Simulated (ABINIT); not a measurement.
**GaN (F-43m): changed settings of a GW run in ABINIT**

Aim: change inputs of a GW run on GaN (F-43m) and see what moves.

Calculated with ABINIT 10.8.3; PBE and many-body steps on it, plane waves.

### 1. Set-up

The structure is cubic, space group F-43m (No. 216). Conventional cell: a = 4.507 Å, b = 4.507 Å, c = 4.507 Å, α = 90.00°, β = 90.00°, γ = 90.00°. Ga has 4 N at 1.95 Å nearest. N has 4 Ga at 1.95 Å nearest. Farther neighbours and most contacts between anions are not listed.

The cell and positions are those that the Materials Project relaxed with its own functionals (PBE, PBE+U or r2SCAN), kept fixed. This is not the form that GaN usually takes at ambient conditions.

### 2. Screening, 6×6×6 mesh, 99 bands, screening to 217.7 eV

This step: ABINIT 10.8.3; RPA screening on PBE, plane waves, norm-conserving pseudopotentials.

The RPA dielectric matrix is built and inverted for each q.

File run.abi:

```
acell 3*1.0 Angstrom
rprim 
  0.000000000000 2.253500607500 2.253500607500
  2.253500607500 0.000000000000 2.253500607500
  2.253500607500 2.253500607500 0.000000000000
ntypat 2
znucl 31 7
natom 2
typat 1 2
xred 
  0.000000000000 0.000000000000 0.000000000000
  0.750000000000 0.750000000000 0.750000000000
pp_dirpath "pseudos"
pseudos "Ga.upf, N.upf"
ecut 45
ngkpt 6 6 6
nshiftk 1
shiftk 0 0 0
kptopt 1
chksymbreak 0
istwfk *1
occopt 1
irdwfk 1
optdriver 3
nband 99
ecuteps 8
inclvkb 2
awtr 1
symchi 1
indata_prefix "in"
outdata_prefix "out"
tmpdata_prefix "tmp"
```

Launch:

```sh
$ OMP_NUM_THREADS=1 mpirun -n 4 abinit run.abi > log
```

The log of the run:

```text
.Version 10.8.3 of ABINIT. v10.8.2 released Aug 2026.

 Symmetries : space group F-4 3 m (#216); Bravais cF (face-center cubic)
[... echo of the input left out ...]
== DATASET  1 ==================================================================
-   mpi_nproc: 4, omp_nthreads: 1 (-1 if OMP is not activated)

--- !DatasetInfo
iteration_state: {dtset: 1, }
dimensions: {natom: 2, nkpt: 16, mband: 99, nsppol: 1, nspinor: 1, nspden: 1, mpw: 2252, }
cutoff_energies: {ecut:  45.0, pawecutdg:  -1.0, }
electrons: {nelect:   2.60000000E+01, charge:   0.00000000E+00, occopt:   1.00000000E+00, tsmear:   1.00000000E-02, }

 SCREENING: Calculation of the susceptibility and dielectric matrices

 Based on a program developped by R.W. Godby, V. Olevano, G. Onida, and L. Reining.
 Incorporated in ABINIT by V. Olevano, G.-M. Rignanese, and M. Torrent.
.Using double precision arithmetic ; gwpc =  8

[... cell and pseudopotentials left out ...]
--------------------------------------------------------------------------------

 ==== K-mesh for the wavefunctions ====
 Number of points in the irreducible wedge :    16
[... list of points left out ...]
 Together with 24 symmetry operations and time-reversal symmetry
 yields   216 points in the full Brillouin Zone.

 ==== Q-mesh for the screening function ====
 Number of points in the irreducible wedge :    16
[... list of points left out ...]
 Together with 24 symmetry operations and time-reversal symmetry
 yields   216 points in the full Brillouin Zone.

 setmesh: FFT mesh size selected  =    25x   25x   25
          total number of points  =        15625

 vcoul_init : cutoff-mode = AUXILIARY_FUNCTION
 q-points for optical limit:   1
     1)      0.000010    0.000020    0.000030

- screening: taking advantage of time-reversal symmetry
- Maximum band index for partially occupied states nbvw = 13
- Remaining bands to be divided among processors   nbcw = 86
- Number of bands treated by each node ~21

 Number of electrons calculated from density =   26.0000; Expected =   26.0000
 average of density, n =  0.168335
 r_s =    1.1235
 omega_plasma =   39.5770 [eV]

 calculating chi0 at frequencies [eV] :
  1    0.000000E+00    0.000000E+00
  2    0.000000E+00    3.957696E+01

--------------------------------------------------------------------------------
  q-point number  1        q = ( 0.000000, 0.000000, 0.000000) [r.l.u.]
--------------------------------------------------------------------------------
[... chi0 elements left out ...]
 For q-point:  0.000010 0.000020 0.000030
  dielectric constant =   6.4058
  dielectric constant without local fields =   6.8707

  Average fulfillment of the sum rule on Im[epsilon] for q-point    1 :     50.64  [%]
[... wings left out ...]
  q-point number  2        q = ( 0.166667, 0.000000, 0.000000) [r.l.u.]
--------------------------------------------------------------------------------
[... chi0 elements left out ...]
  Average fulfillment of the sum rule on Im[epsilon] for q-point    2 :     63.01  [%]

 [... 14 further q-points ...]
```

The job ended after 47 s (4 MPI ranks of AMD EPYC 9R45, shared host; peak memory 0.98 GiB; 3.1 min of CPU time).

Numbers from this step:

```
ε∞ with local fields, on this mesh, along the program's q direction : 6.406
the same without local fields                                       : 6.871
plasma frequency                                                    : 39.58 eV
plane waves in the screening matrix                                 : 169
```

Local fields lower ε∞ by 7 %.

### 3. Base

The self-energy is evaluated for the states that the input lists, and the levels follow from it, in one-shot runs by the linearised quasiparticle equation.

This step: G0W0 on PBE, plane waves, norm-conserving pseudopotentials.

Changes to run.abi since step 2:

```diff
@@ -23,8 +23,15 @@
 irdwfk 1
-optdriver 3
+optdriver 4
 nband 99
+gwcalctyp 0
+ecutsigx 45
+symsigma 1
+nkptgw 1
+kptgw 
+  0.0000000000 0.0000000000 0.0000000000
+bdgw 
+  11 17
 ecuteps 8
-inclvkb 2
-awtr 1
-symchi 1
+irdscr 1
+ppmodel 1
 indata_prefix "in"
```

The log of the run:

```text
.Version 10.8.3 of ABINIT. v10.8.2 released Aug 2026.

 Symmetries : space group F-4 3 m (#216); Bravais cF (face-center cubic)
[... echo of the input left out ...]
== DATASET  1 ==================================================================
-   mpi_nproc: 4, omp_nthreads: 1 (-1 if OMP is not activated)

--- !DatasetInfo
iteration_state: {dtset: 1, }
dimensions: {natom: 2, nkpt: 16, mband: 99, nsppol: 1, nspinor: 1, nspden: 1, mpw: 2252, }
cutoff_energies: {ecut:  45.0, pawecutdg:  -1.0, }
electrons: {nelect:   2.60000000E+01, charge:   0.00000000E+00, occopt:   1.00000000E+00, tsmear:   1.00000000E-02, }

 SIGMA: Calculation of the GW corrections

 Based on a program developped by R.W. Godby, V. Olevano, G. Onida, and L. Reining.
 Incorporated in ABINIT by V. Olevano, G.-M. Rignanese, and M. Torrent.
.Using double precision arithmetic ; gwpc =  8

[... cell and pseudopotentials left out ...]
--------------------------------------------------------------------------------

 ==== K-mesh for the wavefunctions ====
 Number of points in the irreducible wedge :    16
[... list of points left out ...]
 Together with 24 symmetry operations and time-reversal symmetry
 yields   216 points in the full Brillouin Zone.

 ==== Q-mesh for screening function ====
 Number of points in the irreducible wedge :    16
[... list of points left out ...]
 Together with 24 symmetry operations and time-reversal symmetry
 yields   216 points in the full Brillouin Zone.

 vcoul_init : cutoff-mode = AUXILIARY_FUNCTION
 q-points for optical limit:   1
     1)      0.000010    0.000020    0.000030
 setmesh: FFT mesh size selected  =    40x   40x   40
          total number of points  =        64000

 Number of electrons calculated from density =   26.0000; Expected =   26.0000
 average of density, n =  0.168335
 r_s =    1.1235
 omega_plasma =   39.5770 [eV]

 === KS Band Gaps ===
  >>>> For spin  1
   Minimum direct gap =   1.7479 [eV], located at k-point      :   0.0000  0.0000  0.0000
   Fundamental gap    =   1.7479 [eV], Top of valence bands at :   0.0000  0.0000  0.0000
                                       Bottom of conduction at :   0.0000  0.0000  0.0000
 SIGMA fundamental parameters:
 PLASMON POLE MODEL  1
 number of plane-waves for SigmaX                 2229
 number of plane-waves for SigmaC and W            169
 number of plane-waves for wavefunctions          2229
 number of bands                                    99
 number of independent spin polarizations            1
 number of spinorial components                      1
 number of k-points in IBZ                          16
 number of q-points in IBZ                          16
 number of symmetry operations                      24
 number of k-points in BZ                          216
 number of q-points in BZ                          216
 number of frequencies for dSigma/dE                 9
 frequency step for dSigma/dE [eV]                0.25
 number of omega for Sigma on real axis              0
 max omega for Sigma on real axis  [eV]           0.00
 zcut for avoiding poles [eV]                     0.10

 EPSILON^-1 parameters (SCR file):
 dimension of the eps^-1 matrix on file            169
 dimension of the eps^-1 matrix used               169
 number of plane-waves for wavefunctions          2229
 number of bands                                    99
 number of q-points in IBZ                          16
 number of frequencies                               2
 number of real frequencies                          1
 number of imag frequencies                          1

 matrix elements of self-energy operator (all in [eV])

 Perturbative Calculation

--- !SelfEnergy_ee
iteration_state: {dtset: 1, }
kpoint     : [   0.000,    0.000,    0.000, ]
spin       : 1
KS_gap     :    1.748
QP_gap     :    2.581
Delta_QP_KS:    0.833
data: !SigmaeeData |
     Band     E0 <VxcDFT>   SigX SigC(E0)      Z dSigC/dE  Sig(E)    E-E0       E
       11   6.863 -19.085 -22.547   2.844   0.795  -0.259 -19.576  -0.491   6.371
       12   6.863 -19.085 -22.547   2.844   0.795  -0.259 -19.576  -0.491   6.371
       13   6.863 -19.085 -22.547   2.844   0.795  -0.259 -19.576  -0.491   6.371
       14   8.611 -14.162 -10.109  -3.638   0.823  -0.215 -13.821   0.342   8.952
       15  17.222 -13.047  -7.024  -5.131   0.841  -0.189 -12.297   0.750  17.972
       16  17.222 -13.047  -7.024  -5.131   0.841  -0.189 -12.297   0.750  17.972
       17  17.222 -13.047  -7.024  -5.131   0.841  -0.189 -12.297   0.750  17.972

== END DATASET(S) ==============================================================
================================================================================

 -outvars: echo values of variables after computation  --------
           etotal      0.0000000000E+00
            nband          99
             nkpt          16
          spgroup         216
 [... the other variables as echoed above ...]

 Calculation completed.
```

Run time: 5 s. Hardware: 4 MPI ranks; peak memory 0.69 GiB; 19 s of CPU time.

This step gave:

* G0W0 gap on the points computed: 2.581 eV
* starting gap on the mesh: 1.748 eV
* k of the valence top: 0, 0, 0
* k of the conduction bottom: 0, 0, 0
* Z at the valence top: 0.795
* Z at the conduction bottom: 0.823
* least direct G0W0 gap on the computed points: 2.581 eV

The gap on the mesh goes from 1.75 eV to 2.58 eV, a correction of +0.83 eV.

### 4. Scissors in G

Changes to run.abi since step 3:

```diff
@@ -36,2 +36,3 @@
 ppmodel 1
+mbpt_sciss 0.5 eV
 indata_prefix "in"
```

The log of the run:

```text
.Version 10.8.3 of ABINIT. v10.8.2 released Aug 2026.

 Symmetries : space group F-4 3 m (#216); Bravais cF (face-center cubic)
[... echo of the input left out ...]
== DATASET  1 ==================================================================
-   mpi_nproc: 4, omp_nthreads: 1 (-1 if OMP is not activated)

--- !DatasetInfo
iteration_state: {dtset: 1, }
dimensions: {natom: 2, nkpt: 16, mband: 99, nsppol: 1, nspinor: 1, nspden: 1, mpw: 2252, }
cutoff_energies: {ecut:  45.0, pawecutdg:  -1.0, }
electrons: {nelect:   2.60000000E+01, charge:   0.00000000E+00, occopt:   1.00000000E+00, tsmear:   1.00000000E-02, }

 SIGMA: Calculation of the GW corrections

 Based on a program developped by R.W. Godby, V. Olevano, G. Onida, and L. Reining.
 Incorporated in ABINIT by V. Olevano, G.-M. Rignanese, and M. Torrent.
.Using double precision arithmetic ; gwpc =  8

[... cell and pseudopotentials left out ...]
--------------------------------------------------------------------------------

 ==== K-mesh for the wavefunctions ====
 Number of points in the irreducible wedge :    16
[... list of points left out ...]
 Together with 24 symmetry operations and time-reversal symmetry
 yields   216 points in the full Brillouin Zone.

 ==== Q-mesh for screening function ====
 Number of points in the irreducible wedge :    16
[... list of points left out ...]
 Together with 24 symmetry operations and time-reversal symmetry
 yields   216 points in the full Brillouin Zone.

 vcoul_init : cutoff-mode = AUXILIARY_FUNCTION
 q-points for optical limit:   1
     1)      0.000010    0.000020    0.000030
 setmesh: FFT mesh size selected  =    40x   40x   40
          total number of points  =        64000

 Number of electrons calculated from density =   26.0000; Expected =   26.0000
[...]
number of frequencies for dSigma/dE                 9
 frequency step for dSigma/dE [eV]                0.25
 number of omega for Sigma on real axis              0
 max omega for Sigma on real axis  [eV]           0.00
 zcut for avoiding poles [eV]                     0.10
 scissor energy [eV]                              0.50

 EPSILON^-1 parameters (SCR file):
 dimension of the eps^-1 matrix on file            169
 dimension of the eps^-1 matrix used               169
 number of plane-waves for wavefunctions          2229
 number of bands                                    99
 number of q-points in IBZ                          16
 number of frequencies                               2
 number of real frequencies                          1
 number of imag frequencies                          1

 matrix elements of self-energy operator (all in [eV])

 Perturbative Calculation

--- !SelfEnergy_ee
iteration_state: {dtset: 1, }
kpoint     : [   0.000,    0.000,    0.000, ]
spin       : 1
KS_gap     :    1.748
QP_gap     :    2.625
Delta_QP_KS:    0.877
data: !SigmaeeData |
     Band     E0 <VxcDFT>   SigX SigC(E0)      Z dSigC/dE  Sig(E)    E-E0       E
       11   6.863 -19.085 -22.547   2.874   0.795  -0.257 -19.553  -0.468   6.395
       12   6.863 -19.085 -22.547   2.874   0.795  -0.257 -19.553  -0.468   6.395
       13   6.863 -19.085 -22.547   2.874   0.795  -0.257 -19.553  -0.468   6.395
       14   8.611 -14.162 -10.109  -3.664   0.824  -0.214 -13.754   0.409   9.019
       15  17.222 -13.047  -7.024  -5.139   0.842  -0.188 -12.225   0.822  18.044
       16  17.222 -13.047  -7.024  -5.139   0.842  -0.188 -12.225   0.822  18.044
       17  17.222 -13.047  -7.024  -5.139   0.842  -0.188 -12.225   0.822  18.044

== END DATASET(S) ==============================================================
================================================================================

 -outvars: echo values of variables after computation  --------
           etotal      0.0000000000E+00
            nband          99
             nkpt          16
          spgroup         216
 [... the other variables as echoed above ...]

 Calculation completed.
```

Wall time 4.9 s (4 MPI ranks); peak memory 0.69 GiB; 19 s of CPU time.

This step gave:

| Property | Result |
| --- | --- |
| G0W0 gap on the points computed | 2.624 eV |
| starting gap on the mesh | 1.748 eV |
| k of the valence top | 0, 0, 0 |
| k of the conduction bottom | 0, 0, 0 |
| Z at the valence top | 0.795 |
| Z at the conduction bottom | 0.824 |
| least direct G0W0 gap on the computed points | 2.624 eV |

### 5. No symmetry in the self-energy

Changes to run.abi since step 4:

```diff
@@ -27,3 +27,3 @@
 ecutsigx 45
-symsigma 1
+symsigma 0
 nkptgw 1
@@ -36,3 +36,2 @@
 ppmodel 1
-mbpt_sciss 0.5 eV
 indata_prefix "in"
```

The log of the run:

```text
.Version 10.8.3 of ABINIT. v10.8.2 released Aug 2026.

 Symmetries : space group F-4 3 m (#216); Bravais cF (face-center cubic)
[... echo of the input left out ...]
== DATASET  1 ==================================================================
-   mpi_nproc: 4, omp_nthreads: 1 (-1 if OMP is not activated)

--- !DatasetInfo
iteration_state: {dtset: 1, }
dimensions: {natom: 2, nkpt: 16, mband: 99, nsppol: 1, nspinor: 1, nspden: 1, mpw: 2252, }
cutoff_energies: {ecut:  45.0, pawecutdg:  -1.0, }
[...]
15  17.222 -13.047  -7.024  -5.131   0.841  -0.189 -12.297   0.750  17.972
       16  17.222 -13.047  -7.024  -5.131   0.841  -0.189 -12.297   0.750  17.972
       17  17.222 -13.047  -7.024  -5.131   0.841  -0.189 -12.297   0.750  17.971

== END DATASET(S) ==============================================================
================================================================================

 -outvars: echo values of variables after computation  --------
           etotal      0.0000000000E+00
            nband          99
             nkpt          16
          spgroup         216
 [... the other variables as echoed above ...]

 Calculation completed.
```

It took 40 s on 4 MPI ranks; peak memory 0.95 GiB.

Numbers from this step:

* G0W0 gap on the points computed: 2.581 eV
* starting gap on the mesh: 1.748 eV
* k of the valence top: 0, 0, 0
* k of the conduction bottom: 0, 0, 0
* least direct G0W0 gap on the computed points: 2.581 eV

Against G0W0 in ABINIT (6×6×6 mesh, 99 bands, screening to 217.7 eV, Godby-Needs plasmon pole), the gap moves by +0.000 eV.

### 6. Smaller part of the screening matrix

Changes to run.abi since step 5:

```diff
@@ -27,3 +27,3 @@
 ecutsigx 45
-symsigma 0
+symsigma 1
 nkptgw 1
@@ -33,3 +33,3 @@
   11 17
-ecuteps 8
+ecuteps 4
 irdscr 1
```

The log of the run:

```text
.Version 10.8.3 of ABINIT. v10.8.2 released Aug 2026.

 Symmetries : space group F-4 3 m (#216); Bravais cF (face-center cubic)
[... echo of the input left out ...]
== DATASET  1 ==================================================================
-   mpi_nproc: 4, omp_nthreads: 1 (-1 if OMP is not activated)

--- !DatasetInfo
iteration_state: {dtset: 1, }
dimensions: {natom: 2, nkpt: 16, mband: 99, nsppol: 1, nspinor: 1, nspden: 1, mpw: 2252, }
cutoff_energies: {ecut:  45.0, pawecutdg:  -1.0, }
electrons: {nelect:   2.60000000E+01, charge:   0.00000000E+00, occopt:   1.00000000E+00, tsmear:   1.00000000E-02, }

 SIGMA: Calculation of the GW corrections

 Based on a program developped by R.W. Godby, V. Olevano, G. Onida, and L. Reining.
 Incorporated in ABINIT by V. Olevano, G.-M. Rignanese, and M. Torrent.
.Using double precision arithmetic ; gwpc =  8

[... cell and pseudopotentials left out ...]
--------------------------------------------------------------------------------

 ==== K-mesh for the wavefunctions ====
 Number of points in the irreducible wedge :    16
[... list of points left out ...]
 Together with 24 symmetry operations and time-reversal symmetry
 yields   216 points in the full Brillouin Zone.

 ==== Q-mesh for screening function ====
 Number of points in the irreducible wedge :    16
[... list of points left out ...]
 Together with 24 symmetry operations and time-reversal symmetry
 yields   216 points in the full Brillouin Zone.

 vcoul_init : cutoff-mode = AUXILIARY_FUNCTION
 q-points for optical limit:   1
     1)      0.000010    0.000020    0.000030
 setmesh: FFT mesh size selected  =    40x   40x   40
          total number of points  =        64000

 Number of electrons calculated from density =   26.0000; Expected =   26.0000
[...]
number of q-points in BZ                          216
 number of frequencies for dSigma/dE                 9
 frequency step for dSigma/dE [eV]                0.25
 number of omega for Sigma on real axis              0
 max omega for Sigma on real axis  [eV]           0.00
 zcut for avoiding poles [eV]                     0.10

 EPSILON^-1 parameters (SCR file):
 dimension of the eps^-1 matrix on file            169
 dimension of the eps^-1 matrix used                59
 number of plane-waves for wavefunctions          2229
 number of bands                                    99
 number of q-points in IBZ                          16
 number of frequencies                               2
 number of real frequencies                          1
 number of imag frequencies                          1

 matrix elements of self-energy operator (all in [eV])

 Perturbative Calculation

--- !SelfEnergy_ee
iteration_state: {dtset: 1, }
kpoint     : [   0.000,    0.000,    0.000, ]
spin       : 1
KS_gap     :    1.748
QP_gap     :    2.540
Delta_QP_KS:    0.792
data: !SigmaeeData |
     Band     E0 <VxcDFT>   SigX SigC(E0)      Z dSigC/dE  Sig(E)    E-E0       E
       11   6.863 -19.085 -22.547   2.958   0.800  -0.250 -19.488  -0.403   6.459
       12   6.863 -19.085 -22.547   2.958   0.800  -0.250 -19.488  -0.403   6.459
       13   6.863 -19.085 -22.547   2.958   0.800  -0.250 -19.488  -0.403   6.459
       14   8.611 -14.162 -10.109  -3.584   0.828  -0.208 -13.774   0.388   8.999
       15  17.222 -13.047  -7.024  -5.124   0.842  -0.188 -12.291   0.757  17.978
       16  17.222 -13.047  -7.024  -5.124   0.842  -0.188 -12.291   0.757  17.978
       17  17.222 -13.047  -7.024  -5.124   0.842  -0.188 -12.291   0.757  17.978

== END DATASET(S) ==============================================================
================================================================================

 -outvars: echo values of variables after computation  --------
           etotal      0.0000000000E+00
            nband          99
             nkpt          16
          spgroup         216
 [... the other variables as echoed above ...]

 Calculation completed.
```

Wall time 3 s (4 MPI ranks); peak memory 0.54 GiB; 11 s of CPU time.

Numbers from this step:

| Quantity | Value |
| --- | --- |
| G0W0 gap on the points computed | 2.540 eV |
| starting gap on the mesh | 1.748 eV |
| k of the valence top | 0, 0, 0 |
| k of the conduction bottom | 0, 0, 0 |
| Z at the valence top | 0.8 |
| Z at the conduction bottom | 0.828 |
| least direct G0W0 gap on the computed points | 2.540 eV |

(Continued in part 2 of 2.)

[Paths, hosts, dates, memory and timing lines, banners, echoed tables and standing remarks are left out of the program output.]

[Logs are printed without paths, hosts, clocks, repeated set-up lines and the standing remarks that a program may print on its own settings, such as how far it seeks lower states.]

[Runs of the session that timed out or met a known fault of the program may be left out.]

[Hosts, paths, dates, database ids (printed as entryN), source tags and the programs' standing remarks are cut or masked in the printed files.]

[G0W0 gaps are taken among the corrected bands and points alone; a level outside them can change the order at an edge.]

[Where the unnamed code stands beside ABINIT at settings called matched, ABINIT's density can come from a denser mesh and the files from another edition; pairs whose starting gaps differed by over 0.03 eV were left out, so agreement reads better than it is.]
